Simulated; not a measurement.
# Monolayer T-PbI2: surface electronic structure, part 2 of 2

Aim: the bands that angle-resolved photoemission would see on monolayer T-PbI2, and the vacuum level.

DFT, PBEsol, plane-wave PAW, default files, scalar-relativistic (the session's first sound run).

So far, gap on the k-mesh (eV): step 2 (relaxation) 2.44.

### 3. Layer-resolved bands, DOS and potential (continued)

Peaks of A(k,E) at the labelled points: for each region the eleven nearest the zero at most, each over 6 % of that point's highest, and the highest may be left out; weight and spread sum the levels within three half widths or 0.3 eV, so near peaks share levels. Peaks of the spectral function, the first 40 of 60 rows:

| point | weight on | E (eV) | A (1/eV) | weight near the peak | rms spread of levels (eV) |
| --- | --- | --- | --- | --- | --- |
| K | total | -2.53 | 6.774 | 3 | 0.128 |
| K | total | -2.27 | 4.006 | 3 | 0.128 |
| K | total | -0.93 | 6.414 | 2 | 0 |
| K | total | -0.09 | 3.281 | 1 | 0 |
| K | total | 4.05 | 6.403 | 2 | 0 |
| K | total | 4.63 | 3.359 | 1 | 0 |
| K | top | -2.53 | 1.75 | 0.838 | 0.133 |
| K | top | -2.27 | 1.264 | 0.838 | 0.133 |
| K | top | -0.93 | 2.116 | 0.66 | 0 |
| K | top | -0.09 | 1.212 | 0.371 | 0 |
| K | top | 4.05 | 1.224 | 0.381 | 0 |
| K | top | 4.63 | 0.801 | 0.241 | 0 |
| K | middle | -2.53 | 1.345 | 0.457 | 0.076 |
| K | middle | -0.93 | 0.529 | 0.164 | 0 |
| K | middle | -0.09 | 0.322 | 0.098 | 0 |
| K | middle | 4.05 | 2.477 | 0.783 | 0 |
| K | middle | 4.63 | 0.367 | 0.093 | 0 |
| Γ | total | -1.05 | 4.664 | 3 | 0.105 |
| Γ | total | -0.83 | 7.849 | 5 | 0.182 |
| Γ | total | -0.59 | 7.903 | 5 | 0.178 |
| Γ | total | -0.39 | 4.812 | 3 | 0.099 |
| Γ | total | 2.45 | 3.269 | 1 | 0 |
| Γ | total | 3.47 | 6.385 | 2 | 0 |
| Γ | total | 5.75 | 3.478 | 1 | 0 |
| Γ | top | -1.03 | 1.429 | 0.954 | 0.103 |
| Γ | top | -0.83 | 2.587 | 1.678 | 0.179 |
| Γ | top | -0.59 | 2.756 | 1.624 | 0.168 |
| Γ | top | 2.45 | 0.664 | 0.204 | 0 |
| Γ | top | 3.47 | 0.795 | 0.247 | 0 |
| Γ | top | 5.75 | 1.148 | 0.33 | 0 |
| Γ | middle | -1.05 | 0.403 | 0.253 | 0.106 |
| Γ | middle | -0.83 | 0.632 | 0.35 | 0.175 |
| Γ | middle | -0.57 | 0.493 | 0.435 | 0.207 |
| Γ | middle | -0.37 | 0.641 | 0.271 | 0.101 |
| Γ | middle | 2.45 | 0.422 | 0.124 | 0 |
| Γ | middle | 3.47 | 2.807 | 0.885 | 0 |
| Γ | middle | 5.73 | 0.198 | 0.058 | 0 |
| M | total | -2.95 | 3.244 | 1 | 0 |
| M | total | -1.79 | 6.108 | 2 | 0.025 |
| M | total | -0.85 | 4.393 | 3 | 0.122 |

The DOS has structure finer than the step of the table below, so its rows give means over 1 eV, whole bins alone (the curve runs from -17.7 to 7.42 eV). Peaks (eV: height): total -15.8: 42.6, -11.2: 8.98, -0.9: 8.89, 3.7: 6.46; I 5p -2.2: 3.77, -1.8: 4.92, -0.9: 8.68, -0.2: 3.49; I 5s -11.2: 8.43; Pb 6s -7.2: 3.37, -0.2: 0.579; Pb 6p -2.2: 1.36, -1.8: 1.29, 3.7: 4.50, 4.0: 3.83.

Table of DOS by E, zero at the valence-band maximum; means over each step; values in states/eV/cell:

| E (eV) | total | I 5p | I 5s | Pb 6s | Pb 6p | Pb 5d |
| --- | --- | --- | --- | --- | --- | --- |
| -17 | 0 | 0 | 0 | 0 | 0 | 0 |
| -16 | 9.96 | 0.0156 | 0.0210 | 1.1e-4 | 0.00134 | 9.92 |
| -15 | 0.0381 | 3.5e-5 | 2.2e-5 | 0 | 0 | 0.0381 |
| -14 | 0 | 0 | 0 | 0 | 0 | 0 |
| -13 | 0 | 0 | 0 | 0 | 0 | 0 |
| -12 | 0.905 | 0.00975 | 0.765 | 0.0809 | 0.0484 | 6.6e-4 |
| -11 | 3.10 | 0.00539 | 2.86 | 0.0332 | 0.175 | 0.0214 |
| -10 | 0 | 0 | 0 | 0 | 0 | 0 |
| -9 | 0 | 0 | 0 | 0 | 0 | 0 |
| -8 | 0.00322 | 4.8e-4 | 3.0e-5 | 0.00270 | 0 | 0 |
| -7 | 1.97 | 0.288 | 0.132 | 1.54 | 6.0e-4 | 3.6e-4 |
| -6 | 0.0300 | 0.00445 | 0.00459 | 0.0209 | 9.3e-6 | 0 |
| -5 | 0 | 0 | 0 | 0 | 0 | 0 |
| -4 | 0 | 0 | 0 | 0 | 0 | 0 |
| -3 | 1.25 | 0.833 | 0.0174 | 8.8e-4 | 0.393 | 5.9e-4 |
| -2 | 3.52 | 2.64 | 0.0344 | 0.0135 | 0.806 | 0.00200 |
| -1 | 5.21 | 4.93 | 0.0104 | 0.0340 | 0.202 | 0.0119 |
| 0 | 2.02 | 1.73 | 0.00106 | 0.264 | 0.0103 | 0.00124 |
| 1 | 0 | 0 | 0 | 0 | 0 | 0 |
| 2 | 0.0390 | 0.00164 | 0.00373 | 0 | 0.0320 | 0 |
| 3 | 1.11 | 0.184 | 0.0547 | 9.7e-5 | 0.815 | 0 |
| 4 | 4.59 | 1.16 | 0.0838 | 2.7e-4 | 3.01 | 1.5e-4 |
| 5 | 0.287 | 0.0801 | 0.00120 | 1.4e-5 | 0.158 | 0 |
| 6 | 2.28 | 0.00981 | 3.6e-4 | 3.6e-4 | 0.00939 | 0 |

Sums over each group's atoms; a table of it gives point samples, which can step over narrow peaks. Table of DOS of the group by E, zero at the valence-band maximum; values in states/eV:

| E (eV) | layer 1: I 5p | layer 3: I 5p | layer 2: Pb 6s | layer 1: I 5s | layer 3: I 5s | layer 2: Pb 6p | layer 2: Pb 5d |
| --- | --- | --- | --- | --- | --- | --- | --- |
| -17 | 0 | 0 | 0 | 0 | 0 | 0 | 0 |
| -16 | 0.00724 | 0.00724 | 1.1e-4 | 0.0117 | 0.0117 | 0.00122 | 7.76 |
| -15 | 0 | 0 | 0 | 0 | 0 | 0 | 0 |
| -14 | 0 | 0 | 0 | 0 | 0 | 0 | 0 |
| -13 | 0 | 0 | 0 | 0 | 0 | 0 | 0 |
| -12 | 0.00292 | 0.00292 | 0.0583 | 0.187 | 0.187 | 0.0116 | 9.1e-5 |
| -11 | 0.00109 | 0.00109 | 0.0168 | 1.27 | 1.27 | 0.0917 | 0.0287 |
| -10 | 0 | 0 | 0 | 0 | 0 | 0 | 0 |
| -9 | 0 | 0 | 0 | 0 | 0 | 0 | 0 |
| -8 | 0 | 0 | 0 | 0 | 0 | 0 | 0 |
| -7 | 0.195 | 0.195 | 2.11 | 0.0932 | 0.0932 | 9.0e-4 | 4.7e-4 |
| -6 | 0 | 0 | 0 | 0 | 0 | 0 | 0 |
| -5 | 0 | 0 | 0 | 0 | 0 | 0 | 0 |
| -4 | 0 | 0 | 0 | 0 | 0 | 0 | 0 |
| -3 | 0.271 | 0.271 | 1.6e-4 | 0.00553 | 0.00553 | 0.279 | 1.5e-4 |
| -2 | 1.21 | 1.21 | 0.0178 | 0.0190 | 0.0190 | 0.747 | 0.00186 |
| -1 | 3.47 | 3.47 | 0.0302 | 0.00443 | 0.00443 | 0.177 | 0.0181 |
| 0 | 1.38 | 1.38 | 0.457 | 4.3e-4 | 4.3e-4 | 0.00848 | 9.9e-4 |
| 1 | 0 | 0 | 0 | 0 | 0 | 0 | 0 |
| 2 | 1.8e-5 | 1.8e-5 | 0 | 4.0e-5 | 4.0e-5 | 6.9e-4 | 0 |
| 3 | 0.0955 | 0.0955 | 8.7e-5 | 0.0408 | 0.0408 | 1.06 | 7.2e-5 |
| 4 | 0.611 | 0.611 | 3.2e-4 | 0.0361 | 0.0361 | 3.09 | 9.7e-5 |
| 5 | 1.7e-4 | 1.7e-4 | 0 | 0 | 0 | 7.5e-4 | 0 |
| 6 | 0.00708 | 0.00708 | 6.0e-4 | 2.5e-4 | 2.5e-4 | 0.0115 | 4.2e-5 |
| 7 | 0.00622 | 0.00622 | 6.5e-4 | 4.2e-4 | 4.2e-4 | 0.0426 | 0 |

Simulated valence spectra by photon energy, shown to 13 eV, since a deeper line would dwarf them at some energies; the 100 % can be that line's tail at the edge; this run's widths, added to any smearing of the DOS itself: Gaussian 0.3 eV, Lorentzian 0.1 eV. Intensity against binding energy, zero at the valence-band maximum; values in % of the maximum within 13 eV:

| binding energy (eV) | 21.2 eV | 40.8 eV | 400 eV | 1486.7 eV | 9251.7 eV |
| --- | --- | --- | --- | --- | --- |
| -1.0 | 0.779 | 0.860 | 0.591 | 0.752 | 0.408 |
| -0.5 | 2.38 | 2.42 | 1.82 | 2.27 | 1.26 |
| 0.0 | 33.7 | 32.4 | 26.2 | 32.3 | 18.5 |
| 0.5 | 54.6 | 54.0 | 40.3 | 49.7 | 25.6 |
| 1.0 | 90.3 | 90.8 | 64.8 | 80.1 | 39.7 |
| 1.5 | 37.1 | 39.0 | 25.5 | 32.1 | 17.4 |
| 2.0 | 47.3 | 50.8 | 32.0 | 40.7 | 23.0 |
| 2.5 | 29.0 | 32.1 | 19.2 | 24.8 | 14.5 |
| 3.0 | 12.9 | 14.6 | 8.46 | 11.0 | 6.58 |
| 3.5 | 1.12 | 1.38 | 0.797 | 1.05 | 0.617 |
| 4.0 | 0.512 | 0.720 | 0.403 | 0.549 | 0.329 |
| 4.5 | 0.328 | 0.536 | 0.294 | 0.411 | 0.261 |
| 5.0 | 0.245 | 0.463 | 0.260 | 0.371 | 0.259 |
| 5.5 | 0.213 | 0.443 | 0.288 | 0.407 | 0.326 |
| 6.0 | 0.266 | 0.500 | 0.499 | 0.664 | 0.645 |
| 6.5 | 2.21 | 2.11 | 5.78 | 6.95 | 8.07 |
| 7.0 | 8.28 | 6.23 | 19.5 | 24.0 | 29.1 |
| 7.5 | 2.31 | 1.93 | 5.03 | 6.36 | 7.67 |
| 8.0 | 0.205 | 0.588 | 0.504 | 0.702 | 0.685 |
| 8.5 | 0.106 | 0.585 | 0.337 | 0.499 | 0.417 |
| 9.0 | 0.0735 | 0.651 | 0.347 | 0.514 | 0.403 |
| 9.5 | 0.0571 | 0.768 | 0.462 | 0.645 | 0.511 |
| 10.0 | 0.0469 | 0.979 | 0.800 | 1.01 | 0.850 |
| 10.5 | - | 1.62 | 2.35 | 2.59 | 2.41 |
| 11.0 | - | 18.2 | 52.2 | 52.4 | 52.1 |
| 11.5 | - | 19.8 | 61.0 | 61.0 | 61.5 |
| 12.0 | - | 4.78 | 11.9 | 12.3 | 12.3 |
| 12.5 | - | 2.55 | 1.24 | 1.85 | 1.38 |

Maxima picked by a test of local sharpness, so broad peaks and shoulders can be missing; peaks within 0.45 eV of a curve's cut are left out. Valence peaks, by row:

| photon energy (eV) | binding energy (eV) | height (% of the maximum within 13 eV) | main shell | its share (%) |
| --- | --- | --- | --- | --- |
| 21.2 | 7.104 | 9.204 | I 5p | 63.02 |
| 21.2 | 2.654 | 31.09 | I 5p | 81.59 |
| 21.2 | 1.804 | 54.88 | I 5p | 88.02 |
| 21.2 | 0.8545 | 100 | I 5p | 98.99 |
| 21.2 | 0.2045 | 42.59 | I 5p | 97.97 |
| 40.8 | 15.8 | 3017 | Pb 5d | 99.98 |
| 40.8 | 11.25 | 33.3 | I 5s | 66 |
| 40.8 | 7.104 | 6.706 | I 5p | 83.53 |
| 40.8 | 2.654 | 34.69 | I 5p | 70.62 |
| 40.8 | 1.804 | 58.37 | I 5p | 79.92 |
| 40.8 | 0.8545 | 100 | I 5p | 95.6 |
| 400 | 15.8 | 225.8 | Pb 5d | 99.47 |
| 400 | 11.25 | 100 | I 5s | 98.27 |
| 400 | 7.104 | 20.96 | Pb 6s | 67.89 |
| 400 | 2.654 | 20.46 | I 5p | 89.19 |
| 400 | 1.804 | 37.4 | I 5p | 92.91 |
| 400 | 0.8545 | 72.11 | I 5p | 98.76 |
| 400 | 0.2045 | 32.94 | I 5p | 91.12 |
| 1487 | 15.8 | 1058 | Pb 5d | 99.88 |
| 1487 | 11.25 | 100 | I 5s | 95.37 |
| 1487 | 7.104 | 26.02 | Pb 6s | 70.44 |
| 1487 | 2.654 | 26.48 | I 5p | 84.1 |
| 1487 | 1.804 | 47.39 | I 5p | 89.5 |
| 1487 | 0.8545 | 88.98 | I 5p | 97.68 |
| 1487 | 0.2045 | 40.55 | I 5p | 90.35 |
| 9252 | 15.8 | 405.2 | Pb 5d | 99.74 |
| 9252 | 11.25 | 100 | I 5s | 96.33 |
| 9252 | 7.104 | 31.64 | Pb 6s | 84.22 |
| 9252 | 2.654 | 15.7 | I 5p | 68.35 |
| 9252 | 1.804 | 26.31 | I 5p | 77.66 |
| 9252 | 0.8545 | 43.66 | I 5p | 95.92 |
| 9252 | 0.1545 | 23.17 | I 5p | 75.8 |

From the valence-band maximum. Planar mean, electrostatic potential against z:

| z (Å) | planar mean, electrostatic potential (eV) |
| --- | --- |
| 0 | 6.33 |
| 1 | 6.33 |
| 2 | 6.33 |
| 3 | 6.33 |
| 4 | 6.33 |
| 5 | 6.30 |
| 6 | 5.82 |
| 7 | 0.992 |
| 8 | -0.365 |
| 9 | -3.89 |
| 10 | -2.20 |
| 11 | 0.461 |
| 12 | 2.54 |
| 13 | 6.12 |
| 14 | 6.32 |
| 15 | 6.33 |
| 16 | 6.33 |
| 17 | 6.33 |
| 18 | 6.33 |

Sums over each group's atoms; left-over states aren't shared out by site. Site centres, by row:

| group | element | shell | occupied states | centre of occupied part (eV) | centre up to the window's top (eV) |
| --- | --- | --- | --- | --- | --- |
| layer 1 | I | 5s | 1.922 | -11.04 | -10.51 |
| layer 1 | I | 5p | 5.222 | -1.404 | -0.746 |
| layer 2 | Pb | 6s | 1.992 | -6.238 | -6.228 |
| layer 2 | Pb | 6p | 1.636 | -3.35 | 1.79 |
| layer 2 | Pb | 5d | 9.999 | -15.76 | -15.76 |
| layer 3 | I | 5s | 1.922 | -11.04 | -10.51 |
| layer 3 | I | 5p | 5.222 | -1.404 | -0.746 |

Window up to 7.4 eV. Shell moments, by row:

| element | shell | occupied states an atom | centre of occupied part (eV) | rms width of occupied part (eV) | centre up to the window's top (eV) | rms width up to the window's top (eV) |
| --- | --- | --- | --- | --- | --- | --- |
| I | 5s | 1.922 | -11.04 | 1.488 | -10.51 | 3.101 |
| I | 5p | 5.222 | -1.404 | 1.404 | -0.746 | 2.209 |
| Pb | 6s | 1.992 | -6.238 | 2.788 | -6.228 | 2.809 |
| Pb | 6p | 1.636 | -3.35 | 3.249 | 1.79 | 3.725 |
| Pb | 5d | 9.999 | -15.76 | 0.6326 | -15.76 | 0.6412 |

The spectra weight each projected shell by its atomic cross section (Dirac–Hartree–Slater) and angular factor, for linear light with the analyser at 0° from the polarisation. Broadening, on top of any smearing of the DOS itself: a Gaussian of 0.3 eV and a Lorentzian of 0.1 eV plus 0 times the binding energy (full widths), Fermi edge at 20 K. Each atom is damped by exp[−depth/(λ cos θ)], θ = 0° from the normal, λ from the universal curve. Curves are cut 10 eV under the photon energy, above any shell that the free atom's threshold puts out of reach, or at the lower edge of the window: 10.2 eV at 21.2 eV, 17.7 eV at 40.8 eV, 17.7 eV at 400 eV, 17.7 eV at 1486.7 eV and 17.7 eV at 9251.7 eV. Dipole terms alone, which is rough above 3 keV; no background, satellites or final-state effects.

Share of each shell in the spectrum's area (%), by photon energy:

| shell | 21.2 eV | 40.8 eV | 400 eV | 1486.7 eV | 9251.7 eV |
| --- | --- | --- | --- | --- | --- |
| I 5s | 0.0 | 0.9 | 23.0 | 9.2 | 18.9 |
| I 5p | 91.8 | 8.8 | 35.6 | 17.8 | 17.5 |
| Pb 6s | 1.8 | 0.0 | 4.3 | 2.3 | 6.8 |
| Pb 6p | 6.4 | 1.2 | 1.0 | 1.0 | 2.4 |
| Pb 5d | 0.0 | 89.0 | 36.1 | 69.7 | 54.4 |

Cross sections used, in Mb an electron:

| shell | 21.2 eV | 40.8 eV | 400 eV | 1486.7 eV | 9251.7 eV |
| --- | --- | --- | --- | --- | --- |
| I 5s | - | 0.050 | 0.0081 | 9.6e-4 | 2.8e-5 |
| I 5p | 1.9 | 0.19 | 0.0057 | 7.5e-4 | 1.2e-5 |
| Pb 6s | 0.31 | 0.029 | 0.0033 | 4.9e-4 | 2.0e-5 |
| Pb 6p | 0.99 | 0.16 | 0.0016 | 2.8e-4 | 9.6e-6 |
| Pb 5d | - | 4.5 | 0.014 | 0.0037 | 4.3e-5 |

Regions along c: top from 10.7 to 15.2 Å, middle from 8.7 to 9.9 Å.

States with weight above 0.08 nearest the zero at K of the zone, within the window kept, -6.7 to 5.8 eV (levels that the program groups as degenerate share a row):

| E (eV) | weight, total | weight, top | weight, middle |
| --- | --- | --- | --- |
| -2.54 | 2.00 | 0.51 | 0.42 |
| -2.27 | 1.00 | 0.33 | 0.04 |
| -0.93 | 2.00 | 0.66 | 0.16 |
| -0.10 | 1.00 | 0.37 | 0.10 |
| 4.04 | 2.00 | 0.38 | 0.78 |
| 4.63 | 1.00 | 0.24 | 0.09 |

States with weight above 0.08 nearest the zero at Γ of the zone, within the window kept, -6.7 to 5.8 eV (levels that the program groups as degenerate share a row):

| E (eV) | weight, total | weight, top | weight, middle |
| --- | --- | --- | --- |
| -6.56 | 1.00 | 0.14 | 0.43 |
| -1.07 | 1.00 | 0.29 | 0.09 |
| -0.84 | 2.00 | 0.66 | 0.16 |
| -0.59 | 2.00 | 0.72 | 0.10 |
| -0.38 | 1.00 | 0.24 | 0.17 |
| 2.44 | 1.00 | 0.20 | 0.12 |
| 3.47 | 2.00 | 0.25 | 0.89 |
| 5.73 | 1.00 | 0.33 | 0.06 |

States with weight above 0.08 nearest the zero at M of the zone, within the window kept, -6.7 to 5.8 eV (levels that the program groups as degenerate share a row):

| E (eV) | weight, total | weight, top | weight, middle |
| --- | --- | --- | --- |
| -2.96 | 1.00 | 0.27 | 0.16 |
| -1.81 | 1.00 | 0.28 | 0.16 |
| -1.77 | 1.00 | 0.28 | 0.15 |
| -0.88 | 1.00 | 0.33 | 0.08 |
| -0.69 | 1.00 | 0.38 | 0.02 |
| -0.58 | 1.00 | 0.31 | 0.14 |
| 3.28 | 1.00 | 0.21 | 0.19 |
| 4.18 | 1.00 | 0.18 | 0.46 |
| 4.37 | 1.00 | 0.24 | 0.23 |
| 5.62 | 1.00 | 0.27 | 0.21 |

The largest force component on a free atom is 0.052 eV/Å, a little over the usual target of 0.03 eV/Å.

### 4. With spin–orbit coupling

This step: DFT, PBEsol, plane-wave PAW, default files, with spin-orbit coupling.

Spin–orbit coupling splits and shifts levels of heavy atoms, so the bands are solved again with spinors.

Input file input.yaml:

```yaml
crystal:
  lattice:
    - [4.5549999999, 0.0, 0.0]
    - [-2.2774999999, 3.9447457141, 0.0]
    - [0.0, 0.0, 18.69781]
  atoms:
    - { symbol: I, position: [0.3333333333, 0.6666666667, 0.5982733164] }
    - { symbol: Pb, position: [0.0, 0.0, 0.5] }
    - { symbol: I, position: [0.6666666667, 0.3333333333, 0.4017266836] }
kpoints:
  mp_grid: { grid: [6, 6, 1] }
  band_path:
    path:
      - [0.3333333333333, 0.3333333333333, 0.0]
      - [0.0, 0.0, 0.0]
      - [0.5, 0.0, 0.0]
      - [0.3333333333333, 0.3333333333333, 0.0]
    npoints: 20
scf:
  occupations: { method: fermi_dirac, width: 0.02 }
  n_extra_bands: 18
hamiltonian:
  xc: pbesol
  pseudopotentials: { kind: paw_fr }
output:
  forces: true
  write_potential: true
  volumetric_format: []
  fatbands: true
magnetization:
  noncollinear: true
  spin_orbit: true
```

Run with:

```sh
$ dft run input.yaml --threads 4 --pin off --max-ram 10240MiB --backend cpu --events-out ev --progress --plain --runs-dir out
```

Numbers of over 12 decimals in the logs are rounded to 6 here.

Log:

```text
[...]
non-collinear run that drives no moment, with spin-orbit: no starting moment large enough to seed its density (crystal.atoms[].spin), no starting occupations that ask for one, no magnetisation constraint and no magnetic field, so the semilocal B_xc is pinned to zero
Crystal: 3 atoms, lattice volume = 335.968 Å³
Basis set: ecut = 420 eV, 6621 PW (Γ), exchange–correlation on 64×64×250 points (8 copies of the dense FFT grid, shifted against one another)
Bands: 66, of which v1, the nominal top of the filled ones, is band 48 counted from 1 (47 counted from 0)
Symmetry: 12 space group operations + 12 with time reversal
[...]
k-points: 7 of 36
Projection manifold: j_resolved (fully-relativistic pseudo-atomic orbitals)
[...]
SCF iter   1: F=—  HF=-26664.994871 eV  |F-HF|=—  |Δ(HF+E_count)|=         —  Δρ=8.01e-3  dr2=5.13e-1  dr2_m=0.00e0 (ungated)  ethr=1.06e-3  |M|=0.00e0 ∫|m|=0.00e0 μB  |m|>n=0.0e0 m-floor=0.0e0 τ_xc=0.0e0  β_m=0.30  ⟨swp⟩=4.3  Hψ=1760  notcnv=0
[...]
spin=Noncollinear: Resta preconditioning applied to the charge; magnetization (m_x, m_y, m_z) channels mix plain (no charge-response kernel on spin).
SCF iter   2: F=—  HF=-26664.880086 eV  |F-HF|=—  |Δ(HF+E_count)|=   1.15e-1  Δρ=4.70e-3  dr2=1.16e-1  dr2_m=0.00e0 (ungated)  ethr=1.06e-3  |M|=0.00e0 ∫|m|=0.00e0 μB  |m|>n=0.0e0 m-floor=0.0e0 τ_xc=0.0e0  β_m=0.43  ⟨swp⟩=3.0  Hψ=362  notcnv=0
[...]
SCF iter   7: F=-26664.859605 eV  HF=-26664.859605 eV  |F-HF|=4.84e-8  |Δ(HF+E_count)|=   3.58e-7  Δρ=4.07e-6  dr2=5.40e-8  dr2_m=0.00e0 (ungated)  ethr=2.08e-10  |M|=0.00e0 ∫|m|=0.00e0 μB  |m|>n=0.0e0 m-floor=0.0e0 τ_xc=0.0e0  ⟨swp⟩=20.0  Hψ=2117  notcnv=0
SCF 1 converged in 7 iterations: F = -26664.859605 eV  dr2 = 5.40e-8
[...]
SCF converged after 7 iterations
Magnetization: |M| = 0.0000 μB,  M = (+0.0000, +0.0000, +0.0000) μB
Absolute magnetization: 0.0000 μB (∫|m|)
  site 0: m = (+0.0000, +0.0000, +0.0000) μB, |m| = 0.0000 μB  (R = 1.32 Å)
  site 1: m = (+0.0000, +0.0000, +0.0000) μB, |m| = 0.0000 μB  (R = 1.32 Å)
  site 2: m = (+0.0000, +0.0000, +0.0000) μB, |m| = 0.0000 μB  (R = 1.32 Å)
Free energy (F): -26664.859605 eV
[...]
Internal energy: -26664.859605 eV  (E = F + TS)
E sigma→0 (E₀):  -26664.859605 eV
Fermi energy:    -1.171493 eV
[...]
--- Forces (eV/Å), atoms counted from 1 ---
  atom   1  I     -0.00000000    -0.00000000     0.06880624
  atom   2  Pb    -0.00000000    -0.00000000     0.00000000
  atom   3  I      0.00000000     0.00000000    -0.06880624
  max |Σ_I F_I| component: 1.39e-17 eV/Å
--- Band table (eV; the first three rows and the last of 7) ---
  k-point 0: bands = [... 44 lower, -2.4462, -2.4462, -2.3249, -2.3249, -0.3288, -0.3288, 1.1236, 1.1236, ... 14 higher]
  k-point 1: bands = [... 44 lower, -2.6238, -2.6238, -2.0517, -2.0517, 0.2012, 0.2012, 1.5108, 1.5108, ... 14 higher]
  k-point 2: bands = [... 44 lower, -2.6425, -2.6425, -2.3361, -2.3361, 0.6292, 0.6292, 1.9063, 1.9063, ... 14 higher]
  k-point 6: bands = [... 44 lower, -3.0428, -3.0428, -2.1975, -2.1975, 1.2202, 1.2202, 2.1551, 2.1551, ... 14 higher]
```

Elapsed: 4.2 min, on 4 threads of AMD EPYC 7571, shared host; peak memory 2.2 GiB.

Numbers from this step:

```yaml
free_energy: -26664.8596 eV
fermi_energy: -1.171 eV
gap_on_the_k_mesh: 1.723 eV
gap_on_the_path: 1.717 eV
least_direct_gap_on_the_path: 1.993 eV
valence_top_on_path: 0.0063 eV
ionisation_potential_upper_face: 6.194 eV
upper_vacuum_level_less_the_lowest_empty_level_kohn_sham_affinity: 4.471 eV
ionisation_potential_lower_face: 6.194 eV
```

Electronic bands along the path, in eV, zero at the valence-band maximum; v1 is the highest filled band, c1 the lowest empty one:

| point | v4 | v3 | v2 | v1 | c1 | c2 |
| --- | --- | --- | --- | --- | --- | --- |
| K | -0.99 | -0.99 | -0.15 | -0.15 | 3.27 | 3.27 |
| halfway | -0.72 | -0.72 | -0.05 | -0.05 | 2.75 | 2.75 |
| Γ | -0.39 | -0.39 | -0.27 | -0.27 | 1.72 | 1.72 |
| halfway | -0.58 | -0.58 | -0.10 | -0.10 | 2.52 | 2.52 |
| M | -0.62 | -0.62 | -0.47 | -0.47 | 2.77 | 2.77 |
| halfway | -0.81 | -0.81 | -0.26 | -0.26 | 3.10 | 3.10 |
| K | -0.99 | -0.99 | -0.15 | -0.15 | 3.27 | 3.27 |

Side by side:

| quantity | this run | base run | difference |
| --- | --- | --- | --- |
| ionisation potential, upper face (eV) | 6.1943 | 6.3273 | -0.133 |
| upper vacuum level less the lowest empty level (Kohn–Sham affinity) (eV) | 4.4714 | 3.9105 | 0.561 |
| gap on the path (eV) | 1.7166 | 2.4168 | -0.700 |
| gap on the k-mesh (eV) | 1.7229 | 2.4439 | -0.721 |

One result that differs is the gap on the k-mesh, 1.72 eV against 2.44 eV.

### 5. Outcome

| Item | Value |
| --- | --- |
| ionisation potential | 6.33 eV |
| electron affinity (Kohn–Sham) | 3.91 eV |

What this shows: The valence top of monolayer T-PbI2 lies 6.33 eV below the vacuum and the lowest empty level 3.91 eV without spin–orbit coupling (6.19 and 4.47 eV with it). The gap on the path is indirect, from a point between K and Γ to Γ; with spin–orbit coupling it is indirect, from a point between K and Γ to Γ, 1.72 eV. At 21.2 eV the valence spectrum has its highest listed peaks within 9.75 eV at 0.2 eV (I 5p), 0.9 eV (I 5p), 1.8 eV (I 5p) and 2.7 eV (I 5p). At 1486.7 eV the valence spectrum has its highest listed peaks within 13 eV at 0.2 eV (I 5p), 0.9 eV (I 5p), 1.8 eV (I 5p), 2.7 eV (I 5p) and 11.3 eV (I 5s), and the deeper Pb 5d line at 15.8 eV is higher still (without the spin–orbit splitting that a measurement shows). The shell named is the one with most of the intensity, cross sections included, not always the one with most states there. In the main run, from 1486.7 eV towards hard X-rays the I 5s share grows by 10 points, as its cross section falls more slowly with photon energy than those of the shells it gains on. With spin-orbit coupling on, the ionisation potential moves from 6.33 to 6.19 eV. The in-plane lattice is the parent's, not this functional's own, and band edges are sensitive to such strain. Where the k-mesh misses a band edge that the path finds, ionisation potential and affinity are moved to the path's edges (step: bands). Semilocal functionals put filled localised shells such as Pb 5d too near the top of the filled states. The affinity uses the Kohn–Sham gap, which is too small, so the true affinity is lower and the true ionisation potential usually higher.

[Logs are printed without paths, hosts, clocks, repeated set-up lines and the standing remarks that a program may print on its own settings, such as how far it seeks lower states.]

[Hosts, paths, dates, database ids (printed as entryN), source tags and the programs' standing remarks are cut or masked in the printed files.]

[Maps of the electrostatic potential energy from the program leave out the sawtooth potential of an applied field or a dipole correction, so their vacuum need not be flat; work functions include it.]
